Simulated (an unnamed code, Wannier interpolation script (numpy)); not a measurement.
## Strain and the Hall conductivities of AgPd

How sensitive is the Hall response of AgPd to the lattice?

Main program and level: unnamed code; PBE, plane waves, spinors with spin–orbit coupling; Wannier interpolation.

### 1. Starting point

Symmetry: R-3m, No. 166, trigonal system. Conventional cell: a = 2.824 Å, b = 2.824 Å, c = 13.903 Å, α = 90.00°, β = 90.00°, γ = 120.00°. Nearest to Ag lie 6 Ag at 2.82 Å and 6 Pd at 2.83 Å. Nearest to Pd lie 6 Pd at 2.82 Å and 6 Ag at 2.83 Å. Farther neighbours are not listed.

The cell is taken from the Materials Project. The cell comes from a database of computed structures and need not be a phase that has been made.

### 2. Self-consistent run, the unnamed code

A spin Hall current needs spin–orbit coupling here, so the states are spinors from the start. The run fixes the density and the energy scale for the windows of the Wannier step. A path through the zone is solved too, as a test for the model.

Input file input.yaml:

```yaml
crystal:
  lattice:
    - [1.4119428162, 0.815185565, 4.6343553347]
    - [-1.4119428162, 0.815185565, 4.6343553347]
    - [0.0, -1.6303711301, 4.6343553347]
  atoms:
    - { symbol: Ag, position: [0.0, 0.0, 0.0] }
    - { symbol: Pd, position: [0.5, 0.5, 0.5] }
kpoints:
  mp_grid: { grid: [9, 9, 9] }
  band_path:
    path:
      - [0.0, 0.0, 0.0]
      - [0.5, 0.5, 0.5]
      - [0.8127060021, 0.1872939979, 0.5]
      - [0.5, -0.1872939979, 0.1872939979]
      - [0.5, 0.0, 0.0]
      - [0.0, 0.0, 0.0]
    npoints: 15
scf:
  occupations: { method: fermi_dirac, width: 0.05 }
  n_extra_bands: 17
  max_iter: 120
hamiltonian:
  xc: pbe
magnetization:
  noncollinear: true
  spin_orbit: true
output:
  write_bands: true
  eigenvalues: true
checkpoint:
  write: ck
```

Launch:

```console
$ dft run input.yaml --threads 2 --pin off --max-ram 5120MiB --backend cpu --events-out ev --progress --plain --runs-dir out
```

Numbers of over 12 decimals in the logs are rounded to 6 here.

What it wrote:

```text
[...]
k-point 0: bands = [... 33 lower, 16.2841, 17.3995, 17.3995, 17.6109, 17.6109, 18.5539, 18.5539, 23.6619, ... 13 higher]
  k-point 1: bands = [... 33 lower, 16.3653, 16.6500, 16.6500, 17.4344, 17.4344, 19.8257, 19.8257, 23.7909, ... 13 higher]
  k-point 2: bands = [... 33 lower, 16.1179, 16.8398, 16.8398, 17.2400, 17.2400, 21.4835, 21.4835, 24.5006, ... 13 higher]
  k-point 84: bands = [... 33 lower, 15.9859, 16.1480, 16.1480, 17.1637, 17.1637, 17.4208, 17.4208, 30.7868, ... 13 higher]
[key lines of the parts left out:]
SCF converged after 10 iterations
Magnetization: |M| = 0.0000 μB,  M = (+0.0000, +0.0000, +0.0000) μB
Free energy (F): -14567.957932 eV
Fermi energy:    18.111727 eV
```

The job ended after 22 s (2 threads of Arm Neoverse V1, shared host; peak memory 0.54 GiB; 44 s of CPU time).

Read from the output:

| Item | Value |
| --- | --- |
| Fermi energy | 18.11 eV |

The run, held to time reversal, converged; its Fermi energy lies at 18.11 eV on this program's zero.

### 3. Wannier functions

Hall sums need up to millions of k-points, far too many to solve directly. Wannier functions carry the Hamiltonian from a coarse mesh to any point. States in the frozen window are kept exactly on the mesh, and the wide outer window gives the s and p orbitals states to project on.

Trial orbitals: Ag 5s, Ag 5p, Ag 4d, Pd 5s, Pd 5p and Pd 4d (36 spinor functions). The windows are counted from the Fermi energy of the run before: outer to 39.2 eV above it, frozen to 3.0 eV.

input.yaml, the sections that differ from step 2:

```yaml
kpoints:
  mp_grid: { grid: [9, 9, 9] }
checkpoint:
  read: ck
output:
  wannier:
    kmesh: [6, 6, 6]
    projections:
      - { species: Ag, l: s, shell: 5 }
      - { species: Ag, l: p, shell: 5 }
      - { species: Ag, l: d, shell: 4 }
      - { species: Pd, l: s, shell: 5 }
      - { species: Pd, l: p, shell: 5 }
      - { species: Pd, l: d, shell: 4 }
    seedname: w
    disentanglement: { window: [10.7, 57.29], frozen_window: [10.7, 21.11] }
# crystal, scf, hamiltonian, magnetization: as in step 2
```

What it wrote:

```text
[...]
Ag: the file doesn't list 5p, so it is added from the neutral free atom; the dataset's partial waves leave at most 1.1e-2 of an orbital's norm unspanned inside its sphere
Pd: the file doesn't list 5s, so it is added from the neutral free atom; the dataset's partial waves leave at most 7.1e-5 of an orbital's norm unspanned inside its sphere
[...]
k-point 0: bands = [... 33 lower, 16.2841, 17.3995, 17.3995, 17.6109, 17.6109, 18.5539, 18.5539, 23.6619, ... 13 higher]
  k-point 1: bands = [... 33 lower, 16.3653, 16.6500, 16.6500, 17.4345, 17.4345, 19.8257, 19.8257, 23.7909, ... 13 higher]
  k-point 2: bands = [... 33 lower, 16.1179, 16.8399, 16.8399, 17.2401, 17.2401, 21.4835, 21.4835, 24.5006, ... 13 higher]
  k-point 84: bands = [... 33 lower, 15.9859, 16.1481, 16.1481, 17.1638, 17.1638, 17.4208, 17.4208, 30.7868, ... 13 higher]
[key lines of the parts left out:]
SCF converged after 3 iterations
Magnetization: |M| = 0.0000 μB,  M = (+0.0000, +0.0000, +0.0000) μB
Free energy (F): -14567.957932 eV
Fermi energy:    18.111773 eV
```

The job ended after 74 s (2 threads; peak memory 1.5 GiB).

The run wrote the overlaps, projections and energies for the next step.

### 4. Sums over the zone

The spin Berry curvature peaks sharply where spin–orbit coupling splits states near the Fermi energy, so the sum is repeated on finer meshes, and a temperature smooths the occupation step.

A script picks the subspace from the projections, lowers the spread by a short descent, and takes spin and orbital operators from the orthonormalised projections. Pairs of states closer than 0.02 eV are damped in the spin and orbital sums (the key broadening serves the optics alone). Meshes are rounded to multiples of the Wannier mesh, and the results are averaged over the point group, which imposes its zeros and equalities. The tops of the windows are set anew from the energies on the Wannier mesh. The key l_leaves_out drops the listed p shells from the orbital operator. 

Input file berry.in:

```
seed = w
model = projections
fermi_energy = 18.11173
temperature = 100
threads = 2
electrons = 21
meshes = 12 12 12  30 30 30  42 42 42
reduce_mesh = true
outer_window = 10.7 55.34
frozen_window = 10.7 21.11
subspace_iterations = 15
spread_steps = 150
start = atomic
l_leaves_out = 2 5  # p shells of the metals
broadening = 0.05
bands_file = bands.tsv
path = 0 0 0  0.5 0.5 0.5  0.812706 0.187294 0.5  0.5 -0.187294 0.187294  0.5 0 -0  0 0 0
check_window = 1.5
```

Launch:

```console
$ python berry.py berry.in
```

What it wrote:

```text
Wannier interpolation of Berry-phase quantities

 bands 86, functions 36, k-points 216 (6 6 6), neighbours 8
 states in the outer window: 60 to 68; frozen: 20 to 24
 subspace: Omega_I = 28.3714 A^2 after 15 iterations; least singular value of the projections 5.21e-02; spread descent 64 steps; share on the trial orbitals 0.9923
 total spread 45.7134 A^2
   n      centre (A)                     spread (A^2)
   1    0.0000    0.0000    0.0000     1.6313
   2    0.0000    0.0000    0.0000     1.6313
   3    0.0000    0.0000    0.0000     2.1613
   4    0.0000    0.0000    0.0000     2.1613
   5    0.0000    0.0000    0.0000     2.0744
   6    0.0000    0.0000    0.0000     2.0744
[...]
sums are averaged over 24 operations of the point group (12 with time reversal)
 Fermi level of the model for 21 electrons at 100 K: 18.0805 eV (-31 meV from the typed one)

 bands on the path within 1.5 eV of the Fermi level: miss against the run's own, r.m.s. 4.5 meV, largest 25 meV (616 levels)
 model ready after 39 s

 anomalous Hall conductivity at the Fermi level (S/cm)
   mesh            T = 0: yz          zx          xy    |  T: yz          zx          xy       seconds   points summed
   12   12   12          0.0         0.0         0.0  |         0.0         0.0         0.0       2.7      1728
   30   30   30          0.0         0.0         0.0  |         0.0         0.0         0.0       6.4      4104
   42   42   42          0.0         0.0         0.0  |         0.0         0.0         0.0      13.9      9504
 mesh 12 12 12: spin Hall z:xy x:yz y:zx     485.0     295.9     292.7; orbital     -47.2    -403.0    -124.1; Nernst   0.000   0.000   0.000
 mesh 30 30 30: spin Hall z:xy x:yz y:zx    1173.0     447.8     418.8; orbital    -101.7     -75.6    -122.4; Nernst   0.000   0.000   0.000
 mesh 42 42 42: spin Hall z:xy x:yz y:zx     919.0     414.5     395.7; orbital     -84.1    -183.2    -123.5; Nernst   0.000   0.000   0.000
 largest part removed by the averaging on the shifted mesh 12 12 12 (noise of model and mesh): ahc 0, shc 24, ohc 152

 at the Fermi level, T = 100 K: states below 21.017, density of states 0.724 /eV a cell
[...]
plasma energies xx yy zz (eV):    5.477    5.477    5.376
[...]
spin Hall conductivity ((hbar/e) S/cm); rows current, columns field
   x        -9.7        0.0        0.0
             0.0        9.7      414.5
             0.0     -395.7        0.0
   y         0.0        9.7     -414.5
             9.7        0.0        0.0
           395.7        0.0        0.0
   z         0.0      919.0        0.0
          -919.0        0.0        0.0
             0.0        0.0        0.0
 orbital (atom-centred) Hall conductivity ((hbar/e) S/cm); rows current, columns field
   x       -33.0        0.0        0.0
             0.0       33.0     -183.2
             0.0      123.5        0.0
   y         0.0       33.0      183.2
            33.0        0.0        0.0
          -123.5        0.0        0.0
   z         0.0      -84.1        0.0
            84.1        0.0        0.0
             0.0        0.0        0.0
[...]
done after 62 s
```

Elapsed: 62 s, on 2 threads; peak memory 0.98 GiB.

Counting electrons on the dense mesh moves the Fermi energy by -31 meV from the typed one; the mesh and smearing of the self-consistent run and the miss of the model all enter. All sums of the script use the moved value.

The model follows the run's bands within 1.5 eV of the Fermi energy to 4.5 meV r.m.s. and 25 meV at worst, inside the 50 and 400 meV that were set as limits.

On the meshes from coarse to fine the spin Hall component z:xy at 100 K reads 485, 1173 and 919 (hbar/e) S/cm. The last step changes it by about 28 %, so the sum is not converged.

T = 100 K, mesh [42, 42, 42]. Table of spin Hall conductivity by shift of the Fermi energy, zero at the neutral filling; values in (hbar/e) S/cm:

```tsv
shift of the Fermi energy (eV)	z:xy	x:yz	y:zx
-1.50	-73.9	147	216
-1.40	-64.9	259	202
-1.35	-30	396	313
-1.25	-126	453	381
-1.20	-247	433	374
-1.10	-21.4	640	574
-1.00	387	778	686
-0.95	498	771	684
-0.85	742	1024	907
-0.75	928	977	891
-0.70	1033	865	840
-0.60	1166	624	637
-0.55	1067	573	576
-0.45	975	462	471
-0.35	910	452	441
-0.30	973	434	422
-0.20	1090	420	403
-0.10	1052	411	392
-0.05	988	412	393
0.00	919	414	396
0.05	843	382	366
0.10	758	314	304
0.20	538	446	435
0.30	394	355	346
0.35	360	257	254
0.45	288	255	256
0.55	240	234	235
0.60	222	218	218
0.70	193	189	190
0.75	181	177	178
0.85	160	161	162
0.95	144	151	152
1.00	137	148	149
1.10	124	135	136
1.20	113	123	124
1.25	108	119	120
1.35	99.9	115	116
1.40	96.2	112	113
1.50	88.7	106	107
```

### 5. The state with spin–orbit coupling, the unnamed code

The cell is changed (volume strain -0.030, counted from the unstrained cell), and the chain is run anew.

The cell differs from the one that the last finished run ended in (a 4.913 → 4.863 Å, b 4.913 → 4.863 Å, c 4.913 → 4.863 Å).

input.yaml, the sections that differ from step 3:

```yaml
crystal:
  lattice:
    - [1.39767979, 0.8069508, 4.58754046]
    - [-1.39767979, 0.8069508, 4.58754046]
    - [0.0, -1.61390161, 4.58754046]
  atoms:
    - { symbol: Ag, position: [0.0, 0.0, 0.0] }
    - { symbol: Pd, position: [0.5, 0.5, 0.5] }
kpoints:
  mp_grid: { grid: [9, 9, 9] }
  band_path:
    path:
      - [0.0, 0.0, 0.0]
      - [0.5, 0.5, 0.5]
      - [0.8127060021, 0.1872939979, 0.5]
      - [0.5, -0.1872939978, 0.1872939979]
      - [0.4999999996, -3.0e-10, -4.0e-10]
      - [0.0, 0.0, 0.0]
    npoints: 15
output:
  write_bands: true
  eigenvalues: true
checkpoint:
  write: ck
# scf, hamiltonian, magnetization: as in step 3
```

Launch:

```console
$ dft run input.yaml --threads 2 --pin off --max-ram 5120MiB --backend cpu --events-out ev --progress --plain --runs-dir out
```

What it wrote:

```text
[...]
Crystal: 2 atoms, lattice volume = 31.045 Å³
Basis set: ecut = 420 eV, 609 PW (Γ), FFT grids on a1−a3, a2−a3, a3
Bands: 54, of which v1, the nominal top of the filled ones, is band 37 counted from 1 (36 counted from 0)
Symmetry: 12 space group operations + 12 with time reversal
[...]
k-points: 85 of 729
[...]
k-point 0: bands = [... 33 lower, 16.9503, 18.1325, 18.1325, 18.3440, 18.3440, 19.2325, 19.2325, 24.6217, ... 13 higher]
  k-point 1: bands = [... 33 lower, 17.0356, 17.3223, 17.3223, 18.1614, 18.1614, 20.5815, 20.5815, 24.7436, ... 13 higher]
  k-point 2: bands = [... 33 lower, 16.7762, 17.5313, 17.5313, 17.9539, 17.9539, 22.3077, 22.3077, 25.4375, ... 13 higher]
  k-point 84: bands = [... 33 lower, 16.6629, 16.7930, 16.7930, 17.8723, 17.8723, 18.1396, 18.1396, 31.7863, ... 13 higher]
[key lines of the parts left out:]
SCF converged after 10 iterations
Magnetization: |M| = 0.0000 μB,  M = (+0.0000, +0.0000, +0.0000) μB
Free energy (F): -14567.924622 eV
Fermi energy:    18.857479 eV
```

Wall time 22 s (2 threads); peak memory 0.54 GiB.

This step gave:

```
Fermi energy : 18.86 eV
```

The run, held to time reversal, converged; its Fermi energy lies at 18.86 eV on this program's zero.

### 6. Overlaps and projections

The Wannier step is made anew for this run.

Trial orbitals: Ag 5s, Ag 5p, Ag 4d, Pd 5s, Pd 5p and Pd 4d (36 spinor functions). The windows are counted from the Fermi energy of the run before: outer to 40.0 eV above it, frozen to 3.0 eV.

input.yaml, the sections that differ from step 5:

```yaml
kpoints:
  mp_grid: { grid: [9, 9, 9] }
checkpoint:
  read: ck
output:
  wannier:
    kmesh: [6, 6, 6]
    projections:
      - { species: Ag, l: s, shell: 5 }
      - { species: Ag, l: p, shell: 5 }
      - { species: Ag, l: d, shell: 4 }
      - { species: Pd, l: s, shell: 5 }
      - { species: Pd, l: p, shell: 5 }
      - { species: Pd, l: d, shell: 4 }
    seedname: w
    disentanglement: { window: [11.22, 58.84], frozen_window: [11.22, 21.86] }
# crystal, scf, hamiltonian, magnetization: as in step 5
```

What it wrote:

```text
[...]
Crystal: 2 atoms, lattice volume = 31.045 Å³
Basis set: ecut = 420 eV, 609 PW (Γ), FFT grids on a1−a3, a2−a3, a3
Bands: 54, of which v1, the nominal top of the filled ones, is band 37 counted from 1 (36 counted from 0)
Symmetry: 12 space group operations + 12 with time reversal
[...]
k-points: 85 of 729
[...]
k-point 0: bands = [... 33 lower, 16.9504, 18.1325, 18.1325, 18.3440, 18.3440, 19.2325, 19.2325, 24.6217, ... 13 higher]
  k-point 1: bands = [... 33 lower, 17.0357, 17.3223, 17.3223, 18.1614, 18.1614, 20.5815, 20.5815, 24.7436, ... 13 higher]
  k-point 2: bands = [... 33 lower, 16.7762, 17.5313, 17.5313, 17.9539, 17.9539, 22.3077, 22.3077, 25.4375, ... 13 higher]
  k-point 84: bands = [... 33 lower, 16.6629, 16.7930, 16.7930, 17.8723, 17.8723, 18.1396, 18.1396, 31.7863, ... 13 higher]
[key lines of the parts left out:]
SCF converged after 3 iterations
Magnetization: |M| = 0.0000 μB,  M = (+0.0000, +0.0000, +0.0000) μB
Free energy (F): -14567.924622 eV
Fermi energy:    18.857514 eV
```

Elapsed: 74 s, on 2 threads; peak memory 1.5 GiB.

The run wrote the overlaps, projections and energies for the next step.

### 7. Berry-phase sums

The script again builds its own model from the overlaps and sums it.

Input file berry.in:

```
seed = w
model = projections
fermi_energy = 18.85748
temperature = 100
threads = 2
electrons = 21
meshes = 12 12 12  30 30 30  42 42 42
reduce_mesh = true
outer_window = 11.22 58.74
frozen_window = 11.22 21.86
subspace_iterations = 15
spread_steps = 150
start = atomic
l_leaves_out = 2 5  # p shells of the metals
broadening = 0.1
bands_file = bands.tsv
path = 0 0 0  0.5 0.5 0.5  0.812706 0.187294 0.5  0.5 -0.187294 0.187294  0.5 -3e-10 -4e-10  0 0 0
check_window = 1.5
```

Launch:

```console
$ python berry.py berry.in
```

What it wrote:

```text
Wannier interpolation of Berry-phase quantities

 bands 88, functions 36, k-points 216 (6 6 6), neighbours 8
 states in the outer window: 64 to 70; frozen: 20 to 24
 subspace: Omega_I = 26.9470 A^2 after 15 iterations; least singular value of the projections 5.04e-02; spread descent 65 steps; share on the trial orbitals 0.9921
 total spread 43.6581 A^2
   n      centre (A)                     spread (A^2)
   1    0.0000    0.0000    0.0000     1.5736
   2    0.0000    0.0000    0.0000     1.5736
   3    0.0000    0.0000    0.0000     2.0020
   4    0.0000    0.0000    0.0000     2.0020
   5    0.0000    0.0000    0.0000     1.9192
   6    0.0000    0.0000    0.0000     1.9192
[...]
sums are averaged over 24 operations of the point group (12 with time reversal)
 Fermi level of the model for 21 electrons at 100 K: 18.8296 eV (-28 meV from the typed one)

 bands on the path within 1.5 eV of the Fermi level: miss against the run's own, r.m.s. 5.0 meV, largest 40 meV (596 levels)
 model ready after 44 s

 anomalous Hall conductivity at the Fermi level (S/cm)
   mesh            T = 0: yz          zx          xy    |  T: yz          zx          xy       seconds   points summed
   12   12   12          0.0         0.0         0.0  |         0.0         0.0         0.0       3.4      1728
   30   30   30          0.0         0.0         0.0  |         0.0         0.0         0.0       7.9      4104
   42   42   42          0.0         0.0         0.0  |         0.0         0.0         0.0      16.0      9504
 mesh 12 12 12: spin Hall z:xy x:yz y:zx     471.3     294.3     291.2; orbital     -34.8    -446.4    -130.8; Nernst   0.000   0.000   0.000
 mesh 30 30 30: spin Hall z:xy x:yz y:zx    1151.0     446.3     420.7; orbital    -110.6    -130.4    -134.2; Nernst   0.000   0.000   0.000
 mesh 42 42 42: spin Hall z:xy x:yz y:zx     902.7     412.1     395.3; orbital    -104.4    -234.9    -147.3; Nernst   0.000   0.000   0.000
 largest part removed by the averaging on the shifted mesh 12 12 12 (noise of model and mesh): ahc 0, shc 12, ohc 150

 at the Fermi level, T = 100 K: states below 21.018, density of states 0.690 /eV a cell
[...]
plasma energies xx yy zz (eV):    5.533    5.533    5.661
[...]
spin Hall conductivity ((hbar/e) S/cm); rows current, columns field
   x        -9.9        0.0        0.0
             0.0        9.9      412.1
             0.0     -395.3        0.0
   y         0.0        9.9     -412.1
             9.9        0.0        0.0
           395.3        0.0        0.0
   z         0.0      902.7        0.0
          -902.7        0.0        0.0
             0.0        0.0        0.0
 orbital (atom-centred) Hall conductivity ((hbar/e) S/cm); rows current, columns field
   x       -32.3        0.0        0.0
             0.0       32.3     -234.9
             0.0      147.3        0.0
   y         0.0       32.3      234.9
            32.3        0.0        0.0
          -147.3        0.0        0.0
   z         0.0     -104.4        0.0
           104.4        0.0        0.0
             0.0        0.0        0.0
[...]
done after 71 s
```

Wall time 72 s (2 threads); peak memory 1 GiB.

Counting electrons on the dense mesh moves the Fermi energy by -28 meV from the typed one; the mesh and smearing of the self-consistent run and the miss of the model all enter. All sums of the script use the moved value.

The model follows the run's bands within 1.5 eV of the Fermi energy to 5.0 meV r.m.s. and 40 meV at worst, inside the 50 and 400 meV that were set as limits.

On the meshes from coarse to fine the spin Hall component z:xy at 100 K reads 471, 1151 and 903 (hbar/e) S/cm. The last step changes it by about 28 %, so the sum is not converged.

(Part 1 of 2 ends here.)

[Logs and program files are shortened in this print: banners, set-up blocks, solver, clock and traceback lines can be left out without a mark of their own.]

[Logs are printed without paths, hosts, clocks, repeated set-up lines and the standing remarks that a program may print on its own settings, such as how far it seeks lower states.]

[Hosts, paths, dates, database ids (printed as entryN), source tags and the programs' standing remarks are cut or masked in the printed files.]

[Where a cell is said to come from a database of computed structures, the database is the Materials Project.]

[Lattice constants of own cells that a recipe calls measured were typed without a cited source.]
